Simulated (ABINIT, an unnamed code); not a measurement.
An input for ABINIT 10.8.3.22 (patched build) (CaS (Oldhamite)):

```
acell 3*1.0 Angstrom
rprim 
  -0.000000000000 2.843000000000 2.843000000000
  2.843000000000 -0.000000000000 2.843000000000
  2.843000000000 2.843000000000 -0.000000000000
ntypat 2
znucl 20 16
natom 2
typat 1 2
xred 
  0.000000000000 0.000000000000 0.000000000000
  0.500000000000 0.500000000000 0.500000000000
pp_dirpath "pseudos"
pseudos "Ca.upf, S.upf"
ecut 30
ngkpt 8 8 8
nshiftk 1
shiftk 0.11 0.21 0.31
kptopt 3
chksymbreak 0
istwfk *1
occopt 1
irdwfk 1
optdriver 99
bs_calctype 1
mbpt_sciss 1.996 eV
bs_loband 6
nband 12
bs_exchange_term 1
bs_coulomb_term 21
bs_coupling 0
bs_algorithm 2
bs_freq_mesh 0 11 0.1 eV
zcut 0.15 eV
ecuteps 3
ecutwfn 15
inclvkb 2
mdf_epsinf 5.21
irdden 1
bs_haydock_niter 300
bs_haydock_tol -0.02 0
indata_prefix "in"
outdata_prefix "out"
tmpdata_prefix "tmp"
```

The database entry behind the starting cell differs from later determinations by our own check (0.1 to 0.3 % short, probably kX units), so it need not match the best structure at ambient conditions.

```sh
abinit run.abi > log
```

**Question.** How long will it take on 1 MPI rank of Arm Neoverse V2, shared host, and how much memory?

It took 22 min; on shared hardware allow 11 min to 44 min. Peak host memory was 1.8 GiB.

The kernel grows as the square of the matrix size, and full diagonalisation as its cube.

[Paths, hosts, dates, memory and timing lines, banners, echoed tables and standing remarks are left out of the program output.]

[Logs are printed without paths, hosts, clocks, repeated set-up lines and the standing remarks that a program may print on its own settings, such as how far it seeks lower states.]

[Runs of the session that timed out or met a known fault of the program may be left out.]

[Hosts, paths, dates, database ids (printed as entryN), source tags and the programs' standing remarks are cut or masked in the printed files.]

[G0W0 gaps are taken among the corrected bands and points alone; a level outside them can change the order at an edge.]

[Where the unnamed code stands beside ABINIT at settings called matched, ABINIT's density can come from a denser mesh and the files from another edition; pairs whose starting gaps differed by over 0.03 eV were left out, so agreement reads better than it is.]
